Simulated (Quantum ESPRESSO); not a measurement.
# MoP (P-6m2): functionals and potentials for phonons, part 2 of 4

Wanted: the same phonon run on MoP (P-6m2) at several levels.

Quantum ESPRESSO 7.5; DFT LDA, scalar-relativistic, plane waves, PseudoDojo norm-conserving pseudopotentials.

So far. Step 2 (A probe with smearing): No gap opens on this mesh, so smearing is kept; the start stands at -7.0 GPa. Step 4 (Ground state): The cell stands at -0.01 GPa, close enough for phonons.

### Step 5. Zone-centre response

At q = 0 one unit cell holds all displacements; symmetry groups them into irreducible representations that are solved one by one. With smeared occupations no response to a homogeneous field can be asked.

ph.in reads:

```
phonons
&INPUTPH
  prefix       = 'x'
  outdir       = './tmp'
  fildyn       = 'g.dyn'
  tr2_ph       = 1.0d-18
  alpha_mix(1) = 0.4
  nmix_ph      = 8
/
0.000000000000 0.000000000000 0.000000000000
```

The run is started by

```
> OMP_NUM_THREADS=1 mpirun -n 4 ph.x -nk 4 -in ph.in > ph.out
```

Output:

```text
[banners, grids, parts of the stress and lines that vanish by symmetry left out]
[banner, memory and clock lines left out]
Program PHONON v.7.5

     ./tmp/x.save/

     IMPORTANT: XC functional enforced from input :
     Exchange-correlation= PW
                           (   1   4   0   0   0   0   0)
     Any further DFT definition will be discarded
     Please, verify this is what you really want

     G-vector sticks info

     Reading collected, re-writing distributed wavefunctions in ./tmp/

     Number and degeneracy of irreps per q-point
       N         xq(1)         xq(2)         xq(3)   N irreps
       1   0.000000000   0.000000000   0.000000000       4
        2   2   1   1

     Calculation of q =    0.0000000   0.0000000   0.0000000

     phonons

     bravais-lattice index     =            4
     lattice parameter (alat)  =       6.0300  a.u.
     unit-cell volume          =     187.8386 (a.u.)^3
     number of atoms/cell      =            2
     number of atomic types    =            2
     kinetic-energy cut-off    =      80.0000  Ry
     charge density cut-off    =     320.0000  Ry
     convergence threshold     =      1.0E-18
     beta                      =       0.4000
     number of iterations used =            8
     Exchange-correlation= PW
                           (   1   4   0   0   0   0   0)

     celldm(1)=    6.03004  celldm(2)=    0.00000  celldm(3)=    0.98922
     celldm(4)=    0.00000  celldm(5)=    0.00000  celldm(6)=    0.00000

     crystal axes: (cart. coord. in units of alat)
               a(1) = (  1.0000  0.0000  0.0000 )
               a(2) = ( -0.5000  0.8660  0.0000 )
               a(3) = (  0.0000  0.0000  0.9892 )

     reciprocal axes: (cart. coord. in units 2 pi/alat)
               b(1) = (  1.0000  0.5774 -0.0000 )
               b(2) = (  0.0000  1.1547  0.0000 )
               b(3) = (  0.0000 -0.0000  1.0109 )

     Atoms inside the unit cell:

     Cartesian axes

     site n.  atom      mass           positions (alat units)
        1  Mo     95.9500   tau(    1) = (    0.00000    0.00000    0.00000  )
        2  P      30.9738   tau(    2) = (   -0.00000    0.57735    0.49461  )

     Computing dynamical matrix for
                    q = (   0.0000000   0.0000000   0.0000000 )

     13 Sym.Ops. (with q -> -q+G )

     G cutoff =  294.7344  (  18153 G-vectors)     FFT grid: ( 36, 36, 36)

     number of k points=   189  Marzari-Vanderbilt smearing, width (Ry)=  0.0200

     PseudoPot. # 1 for Mo read from file:
     ./pseudo/Mo.upf
     Pseudo is Norm-conserving + core correction, Zval = 14.0
     Using radial grid of 1602 points,  6 beta functions with:
                l(1) =   0
                l(2) =   0
                l(3) =   1
                l(4) =   1
                l(5) =   2
                l(6) =   2

     PseudoPot. # 2 for P  read from file:
     ./pseudo/P.upf
     Pseudo is Norm-conserving + core correction, Zval =  5.0
     Using radial grid of 1298 points,  6 beta functions with:
                l(1) =   0
                l(2) =   0
                l(3) =   1
                l(4) =   1
                l(5) =   2
                l(6) =   2

     Mode symmetry, D_3h (-62m) point group:

     Atomic displacements:
     There are    4 irreducible representations

     Representation     1      2 modes -  To be done

     Representation     2      2 modes -  To be done

     Representation     3      1 modes -  To be done

     Representation     4      1 modes -  To be done

     Alpha used in Ewald sum =   2.8000

     Representation #   1 modes #   1   2

     Self-consistent Calculation
      iter #   1   av.it.:   6.4
      thresh= 1.000E-02 alpha_mix =  0.400 |ddv_scf|^2 =  1.879E-07
      iter #   2   av.it.:  12.3
      thresh= 4.334E-05 alpha_mix =  0.400 |ddv_scf|^2 =  1.639E-08
      iter #   3   av.it.:  12.5
      thresh= 1.280E-05 alpha_mix =  0.400 |ddv_scf|^2 =  8.328E-10
      iter #   4   av.it.:  12.5
      thresh= 2.886E-06 alpha_mix =  0.400 |ddv_scf|^2 =  2.686E-11
      iter #   5   av.it.:  12.7
      thresh= 5.183E-07 alpha_mix =  0.400 |ddv_scf|^2 =  2.388E-13
      iter #   6   av.it.:  13.1
      thresh= 4.887E-08 alpha_mix =  0.400 |ddv_scf|^2 =  3.740E-14
      iter #   7   av.it.:  13.7
      thresh= 1.934E-08 alpha_mix =  0.400 |ddv_scf|^2 =  1.204E-15
      iter #   8   av.it.:  13.5
      thresh= 3.470E-09 alpha_mix =  0.400 |ddv_scf|^2 =  2.524E-17
      iter #   9   av.it.:  13.3
      thresh= 5.024E-10 alpha_mix =  0.400 |ddv_scf|^2 =  8.167E-19

     End of self-consistent calculation

     Convergence has been achieved

     Representation #   2 modes #   3   4

     Self-consistent Calculation
      iter #   1   av.it.:   8.7
      thresh= 1.000E-02 alpha_mix =  0.400 |ddv_scf|^2 =  8.316E-06
      iter #   2   av.it.:  12.2
      thresh= 2.884E-04 alpha_mix =  0.400 |ddv_scf|^2 =  4.557E-07
      iter #   3   av.it.:  12.4
      thresh= 6.750E-05 alpha_mix =  0.400 |ddv_scf|^2 =  7.755E-09
      iter #   4   av.it.:  13.2
      thresh= 8.806E-06 alpha_mix =  0.400 |ddv_scf|^2 =  2.821E-10
      iter #   5   av.it.:  13.2
      thresh= 1.680E-06 alpha_mix =  0.400 |ddv_scf|^2 =  6.128E-12
[...]
End of self-consistent calculation

     Convergence has been achieved

     Representation #   3 mode #   5

     Self-consistent Calculation
[...]
End of self-consistent calculation

     Convergence has been achieved

     Representation #   4 mode #   6

     Self-consistent Calculation
[...]
iter #   4   av.it.:  11.7
      thresh= 7.301E-06 alpha_mix =  0.400 |ddv_scf|^2 =  1.520E-10
      iter #   5   av.it.:  11.7
      thresh= 1.233E-06 alpha_mix =  0.400 |ddv_scf|^2 =  1.750E-12
      iter #   6   av.it.:  11.7
      thresh= 1.323E-07 alpha_mix =  0.400 |ddv_scf|^2 =  2.247E-13
      iter #   7   av.it.:  11.9
      thresh= 4.741E-08 alpha_mix =  0.400 |ddv_scf|^2 =  2.066E-15
      iter #   8   av.it.:  12.4
      thresh= 4.545E-09 alpha_mix =  0.400 |ddv_scf|^2 =  5.625E-18
      iter #   9   av.it.:  11.5
      thresh= 2.372E-10 alpha_mix =  0.400 |ddv_scf|^2 =  1.286E-18
      iter #  10   av.it.:  11.9
      thresh= 1.134E-10 alpha_mix =  0.400 |ddv_scf|^2 =  3.243E-21

     End of self-consistent calculation

     Convergence has been achieved

     Number of q in the star =    1
     List of q in the star:
          1   0.000000000   0.000000000   0.000000000

     Diagonalizing the dynamical matrix

     q = (    0.000000000   0.000000000   0.000000000 )

 **************************************************************************
     freq (    1) =       0.022828 [THz] =       0.761445 [cm-1]
     freq (    2) =       0.022828 [THz] =       0.761445 [cm-1]
     freq (    3) =       0.025850 [THz] =       0.862275 [cm-1]
     freq (    4) =      12.395846 [THz] =     413.480903 [cm-1]
     freq (    5) =      12.395846 [THz] =     413.480903 [cm-1]
     freq (    6) =      12.409036 [THz] =     413.920893 [cm-1]
 **************************************************************************

     Mode symmetry, D_3h (-62m) point group:

     freq (   1-   2) =          0.8  [cm-1]   --> E'              I+R
     freq (   3-   3) =          0.9  [cm-1]   --> A''2            I
     freq (   4-   5) =        413.5  [cm-1]   --> E'              I+R
     freq (   6-   6) =        413.9  [cm-1]   --> A''2            I
```

Run time: 5.3 min. Hardware: 4 MPI ranks of Intel Xeon at 2.70GHz, shared host; 21 min of CPU time.

This step gave:

| Quantity | Value |
| --- | --- |
| largest acoustic frequency at the zone centre before the sum rule | 0.86 cm⁻¹ |
| highest optical zone-centre mode (no LO-TO term) | 413.9 cm⁻¹ |
| lowest optical zone-centre mode | 413.5 cm⁻¹ |

The acoustic modes at Γ come out as far as 0.9 cm⁻¹ from zero, where they should vanish, a small numerical error.

### Step 6. Modes with the sum rule

A rigid shift of the crystal must cost nothing, but grids and finite bases break this; the acoustic sum rule is imposed before the matrix is diagonalised again.

dynmat.in reads:

```
&INPUT
  fildyn = 'g.dyn'
  asr    = 'crystal'
  fileig = 'dynmat.eig'
/
```

The run is started by

```
> dynmat.x -in dynmat.in > dynmat.out
```

Output:

```text
[banner, memory and clock lines left out]
Program DYNMAT v.7.5

     Reading Dynamical Matrix from file g.dyn
     ...Force constants read
     ...epsilon and Z* not read (not found on file)
     Acoustic Sum Rule: || Z*(ASR) - Z*(orig)|| =    0.000000E+00
     Acoustic Sum Rule: ||dyn(ASR) - dyn(orig)||=    9.306257E-06
     A direction for q was not specified:TO-LO splitting will be absent

     Polarizability (A^3 units)
     multiply by 1.000000 for Clausius-Mossotti correction
         0.000000    0.000000    0.000000
         0.000000    0.000000    0.000000
         0.000000    0.000000    0.000000

     IR activities are in (D/A)^2/amu units

# mode   [cm-1]    [THz]      IR
    1     -0.00   -0.0000    0.0000
    2     -0.00   -0.0000    0.0000
    3     -0.00   -0.0000    0.0000
    4    413.48   12.3959    0.0000
    5    413.48   12.3959    0.0000
    6    413.92   12.4091    0.0000
```

Elapsed: 0.69 s, on 1 thread.

Unit eigenvectors of the mass-weighted matrix after the sum rule; no LO-TO term. Modes at Γ, with each element's share of the kinetic energy:

| mode | frequency (cm⁻¹) | Mo % | P % |
| --- | --- | --- | --- |
| 1 | 0.0 | 76 | 24 |
| 2 | 0.0 | 76 | 24 |
| 3 | 0.0 | 76 | 24 |
| 4 | 413.5 | 24 | 76 |
| 5 | 413.5 | 24 | 76 |
| 6 | 413.9 | 24 | 76 |

Displacements in mode 5 (413.5 cm⁻¹), the largest set to 1:
```
Mo1  0.00 -0.32  0.00
P2   0.00  1.00  0.00
```

Displacements in mode 6 (413.9 cm⁻¹), the largest set to 1:
```
Mo1  0.00  0.00 -0.32
P2   0.00  0.00  1.00
```

The rule moves no optical mode by more than 0.1 cm⁻¹.

### Step 7. Relaxing the cell and atoms, PBE, PseudoDojo NC

Each level has its own equilibrium cell, and frequencies belong to that cell.

The potential files change with the level, under the same file names as before.

This step: DFT PBE, scalar-relativistic, plane waves, PseudoDojo norm-conserving pseudopotentials (Quantum ESPRESSO 7.5).

relax.in reads:

```
&CONTROL
  calculation   = 'vc-relax'
  prefix        = 'x'
  outdir        = './tmp'
  pseudo_dir    = './pseudo'
  tprnfor       = .true.
  tstress       = .true.
  forc_conv_thr = 2.0d-05
  etot_conv_thr = 1.0d-07
  nstep         = 40
/
&SYSTEM
  ibrav       = 4
  celldm(1)   = 6.03004125
  celldm(3)   = 0.98922129
  nat         = 2
  ntyp        = 2
  ecutwfc     = 96
  occupations = 'smearing'
  smearing    = 'mv'
  degauss     = 0.02
/
&ELECTRONS
  conv_thr         = 1.0d-11
  mixing_beta      = 0.7
  electron_maxstep = 100
/
&IONS
/
&CELL
  press_conv_thr = 0.2
/
ATOMIC_SPECIES
 Mo     95.9500  Mo.upf
 P      30.9738  P.upf
ATOMIC_POSITIONS crystal
 Mo     0.000000000   0.000000000   0.000000000
 P      0.333333333   0.666666667   0.500000000
K_POINTS automatic
 15 15 12 0 0 0
```

The run is started by

```
> OMP_NUM_THREADS=1 mpirun -n 4 pw.x -nk 4 -in relax.in > relax.out
```

Output:

```text
[banners, grids, parts of the stress and lines that vanish by symmetry left out]
[banner, memory and clock lines left out]
Program PWSCF v.7.5

[...]
kinetic-energy cutoff     =      96.0000  Ry
     charge density cutoff     =     384.0000  Ry
     scf convergence threshold =      1.0E-11
[...]
energy convergence thresh.=      1.0E-07
     force convergence thresh. =      2.0E-05
     press convergence thresh. =      2.0E-01
     Exchange-correlation= PBE
                           (   1   4   3   4   0   0   0)
[...]
12 Sym. Ops. (no inversion) found
[...]
number of k points=   189  Marzari-Vanderbilt smearing, width (Ry)=  0.0200
[...]
End of self-consistent calculation
[...]
the Fermi energy is    18.0428 ev
!    total energy              =    -154.50353756 Ry
[...]
12 Sym. Ops. (no inversion) found
[...]
number of k points=   189  Marzari-Vanderbilt smearing, width (Ry)=  0.0200
[...]
c_bands:  1 eigenvalues not converged
     c_bands:  1 eigenvalues not converged
     c_bands:  1 eigenvalues not converged
     c_bands:  1 eigenvalues not converged
[...]
c_bands:  1 eigenvalues not converged
     c_bands:  1 eigenvalues not converged
[...]
End of self-consistent calculation
[...]
the Fermi energy is    17.1164 ev
!    total energy              =    -154.50645727 Ry
[...]
convergence has been achieved in  12 iterations
[...]
atom    1 type  1   force =     0.00000000    0.00000000    0.00000000
     atom    2 type  2   force =     0.00000000    0.00000000    0.00000000
     Total force =     0.000000     Total SCF correction =     0.000000
[...]
total   stress  (Ry/bohr**3)                   (kbar)     P=       -0.02
[...]
XML data file, charge density, pseudopotentials, collected wavefunctions
```

It took 3.2 min on 4 MPI ranks; 13 min of CPU time.

The steps of the relaxation:

```csv
step,energy less that of the first step (eV),largest force (eV/Å),pressure (GPa),volume (Å³)
1,0.0000,0.0000,10.64,27.83
2,-0.0366,0.0000,-2.36,29.37
3,-0.0394,0.0000,-0.15,29.09
4,-0.0396,0.0000,0.09,29.07
5,-0.0396,0.0000,0.06,29.08
6,-0.0396,0.0000,0.01,29.09
7,-0.0396,0.0000,0.00,29.09
8,-0.0397,0.0000,0.00,29.09
```

| conventional cell, symmetrised | before | after | change |
| --- | --- | --- | --- |
| a (Å) | 3.191 | 3.242 | +1.6 % |
| b (Å) | 3.191 | 3.242 | +1.6 % |
| c (Å) | 3.157 | 3.196 | +1.2 % |
| volume (Å³/atom) | 13.92 | 14.54 | +4.5 % |

The relaxed structure:

```xyz
2
Lattice="3.2417 0.0000 0.0000 -1.6209 2.8074 0.0000 0.0000 0.0000 3.1960" Properties=species:S:1:pos:R:3 pbc="T T T"
Mo    0.0000    0.0000    0.0000
P     0.0000    1.8716    1.5980
```

Numbers from this step:

```yaml
volume_per_atom: 14.54 Å³
pressure: -0.002333 GPa
```

The volume changes by +4.5 % from the cell with which this run began.

### Step 8. Ground state, PBE, PseudoDojo NC

scf.in reads:

```
&CONTROL
  calculation = 'scf'
  prefix      = 'x'
  outdir      = './tmp'
  pseudo_dir  = './pseudo'
  tprnfor     = .true.
  tstress     = .true.
/
&SYSTEM
  ibrav       = 4
  celldm(1)   = 6.12600083
  celldm(3)   = 0.98589178
  nat         = 2
  ntyp        = 2
  ecutwfc     = 80.0
  occupations = 'smearing'
  smearing    = 'mv'
  degauss     = 0.02
/
&ELECTRONS
  conv_thr         = 1.0d-12
  mixing_beta      = 0.7
  electron_maxstep = 100
/
ATOMIC_SPECIES
 Mo     95.9500  Mo.upf
 P      30.9738  P.upf
ATOMIC_POSITIONS crystal
 Mo     0.000000000   0.000000000   0.000000000
 P      0.333333333   0.666666667   0.500000000
K_POINTS automatic
 15 15 12 0 0 0
```

The run is started by

```
> OMP_NUM_THREADS=1 mpirun -n 4 pw.x -nk 4 -in scf.in > scf.out
```

Output:

```text
[banners, grids, parts of the stress and lines that vanish by symmetry left out]
[banner, memory and clock lines left out]
Program PWSCF v.7.5

[...]
kinetic-energy cutoff     =      80.0000  Ry
     charge density cutoff     =     320.0000  Ry
     scf convergence threshold =      1.0E-12
[...]
Exchange-correlation= PBE
                           (   1   4   3   4   0   0   0)
[...]
12 Sym. Ops. (no inversion) found
[...]
number of k points=   189  Marzari-Vanderbilt smearing, width (Ry)=  0.0200
[...]
End of self-consistent calculation
[...]
the Fermi energy is    17.1165 ev
!    total energy              =    -154.50641318 Ry
[...]
convergence has been achieved in  10 iterations
[...]
atom    1 type  1   force =     0.00000000    0.00000000    0.00000000
     atom    2 type  2   force =    -0.00000000   -0.00000000    0.00000000
     Total force =     0.000000     Total SCF correction =     0.000000
[...]
total   stress  (Ry/bohr**3)                   (kbar)     P=       -0.08
[...]
XML data file, charge density, pseudopotentials, collected wavefunctions
```

Elapsed: 25 s, on 4 MPI ranks.

Numbers from this step:

| Quantity | Value |
| --- | --- |
| pressure | -0.008 GPa |

### Step 9. Zone-centre response, PBE, PseudoDojo NC

It starts from a fresh copy of the ground state of step 8.

ph.in is that of step 5.

The run is started by

```
> OMP_NUM_THREADS=1 mpirun -n 4 ph.x -nk 4 -in ph.in > ph.out
```

Output:

```text
[banners, grids, parts of the stress and lines that vanish by symmetry left out]
[banner, memory and clock lines left out]
Program PHONON v.7.5

[...]
Exchange-correlation= PBE
                           (   1   4   3   4   0   0   0)
[...]
kinetic-energy cut-off    =      80.0000  Ry
     charge density cut-off    =     320.0000  Ry
     convergence threshold     =      1.0E-18
[...]
Exchange-correlation= PBE
                           (   1   4   3   4   0   0   0)
[...]
q = (   0.0000000   0.0000000   0.0000000 )
     13 Sym.Ops. (with q -> -q+G )
     G cutoff =  304.1896  (  19013 G-vectors)     FFT grid: ( 36, 36, 36)
     number of k points=   189  Marzari-Vanderbilt smearing, width (Ry)=  0.0200
[...]
Mode symmetry, D_3h (-62m) point group:
[...]
Representation #   1 modes #   1   2
[...]
End of self-consistent calculation
     Convergence has been achieved
     Representation #   2 modes #   3   4
[...]
End of self-consistent calculation
     Convergence has been achieved
     Representation #   3 mode #   5
[...]
End of self-consistent calculation
     Convergence has been achieved
     Representation #   4 mode #   6
[...]
End of self-consistent calculation
     Convergence has been achieved
[...]
q = (    0.000000000   0.000000000   0.000000000 )
[...]
freq (    1) =       0.029849 [THz] =       0.995658 [cm-1]
     freq (    2) =       0.029849 [THz] =       0.995658 [cm-1]
     freq (    3) =       0.034182 [THz] =       1.140174 [cm-1]
     freq (    4) =      11.723717 [THz] =     391.061119 [cm-1]
     freq (    5) =      11.859327 [THz] =     395.584560 [cm-1]
     freq (    6) =      11.859327 [THz] =     395.584560 [cm-1]
[...]
Mode symmetry, D_3h (-62m) point group:
     freq (   1-   2) =          1.0  [cm-1]   --> E'              I+R
     freq (   3-   3) =          1.1  [cm-1]   --> A''2            I
     freq (   4-   4) =        391.1  [cm-1]   --> A''2            I
     freq (   5-   6) =        395.6  [cm-1]   --> E'              I+R
```

Elapsed: 6.2 min, on 4 MPI ranks; 25 min of CPU time.

Numbers from this step:

```
largest acoustic frequency at the zone centre before the sum rule : 1.14 cm⁻¹
highest optical zone-centre mode (no LO-TO term)                  : 395.6 cm⁻¹
lowest optical zone-centre mode                                   : 391.1 cm⁻¹
```

The acoustic modes at Γ come out as far as 1.1 cm⁻¹ from zero, where they should vanish, a small numerical error.

### Step 10. Zone-centre analysis, PBE, PseudoDojo NC

dynmat.in is that of step 6.

The run is started by

```
> dynmat.x -in dynmat.in > dynmat.out
```

Output:

```text
[banner, memory and clock lines left out]
Program DYNMAT v.7.5

     Reading Dynamical Matrix from file g.dyn
     ...Force constants read
     ...epsilon and Z* not read (not found on file)
     Acoustic Sum Rule: || Z*(ASR) - Z*(orig)|| =    0.000000E+00
     Acoustic Sum Rule: ||dyn(ASR) - dyn(orig)||=    2.058915E-05
     A direction for q was not specified:TO-LO splitting will be absent

     Polarizability (A^3 units)
     multiply by 1.000000 for Clausius-Mossotti correction
         0.000000    0.000000    0.000000
         0.000000    0.000000    0.000000
         0.000000    0.000000    0.000000

     IR activities are in (D/A)^2/amu units

# mode   [cm-1]    [THz]      IR
    1      0.00    0.0000    0.0000
    2      0.00    0.0000    0.0000
    3      0.00    0.0000    0.0000
    4    391.06   11.7238    0.0000
    5    395.59   11.8594    0.0000
    6    395.59   11.8594    0.0000
```

The job ended after 0.73 s (1 thread).

Unit eigenvectors of the mass-weighted matrix after the sum rule; no LO-TO term. The modes at Γ (shares of kinetic energy by element, %):

```csv
mode,frequency (cm⁻¹),symmetry,Mo %,P %
1,0.0,acoustic,76,24
2,0.0,acoustic,76,24
3,0.0,acoustic,76,24
4,391.1,A''2,24,76
5,395.6,E',24,76
6,395.6,E',24,76
```

With PBE and PseudoDojo NC the highest optical mode lies at 396 cm⁻¹, -4.4 % from the first level, in a cell 4.5 % larger.

(Continued in part 3 of 4.)

[Host names and launcher messages were left out of these logs when they were recorded.]

[Logs are printed without paths, hosts, clocks, repeated set-up lines and the standing remarks that a program may print on its own settings, such as how far it seeks lower states.]

[Hosts, paths, dates, database ids (printed as entryN), source tags and the programs' standing remarks are cut or masked in the printed files.]
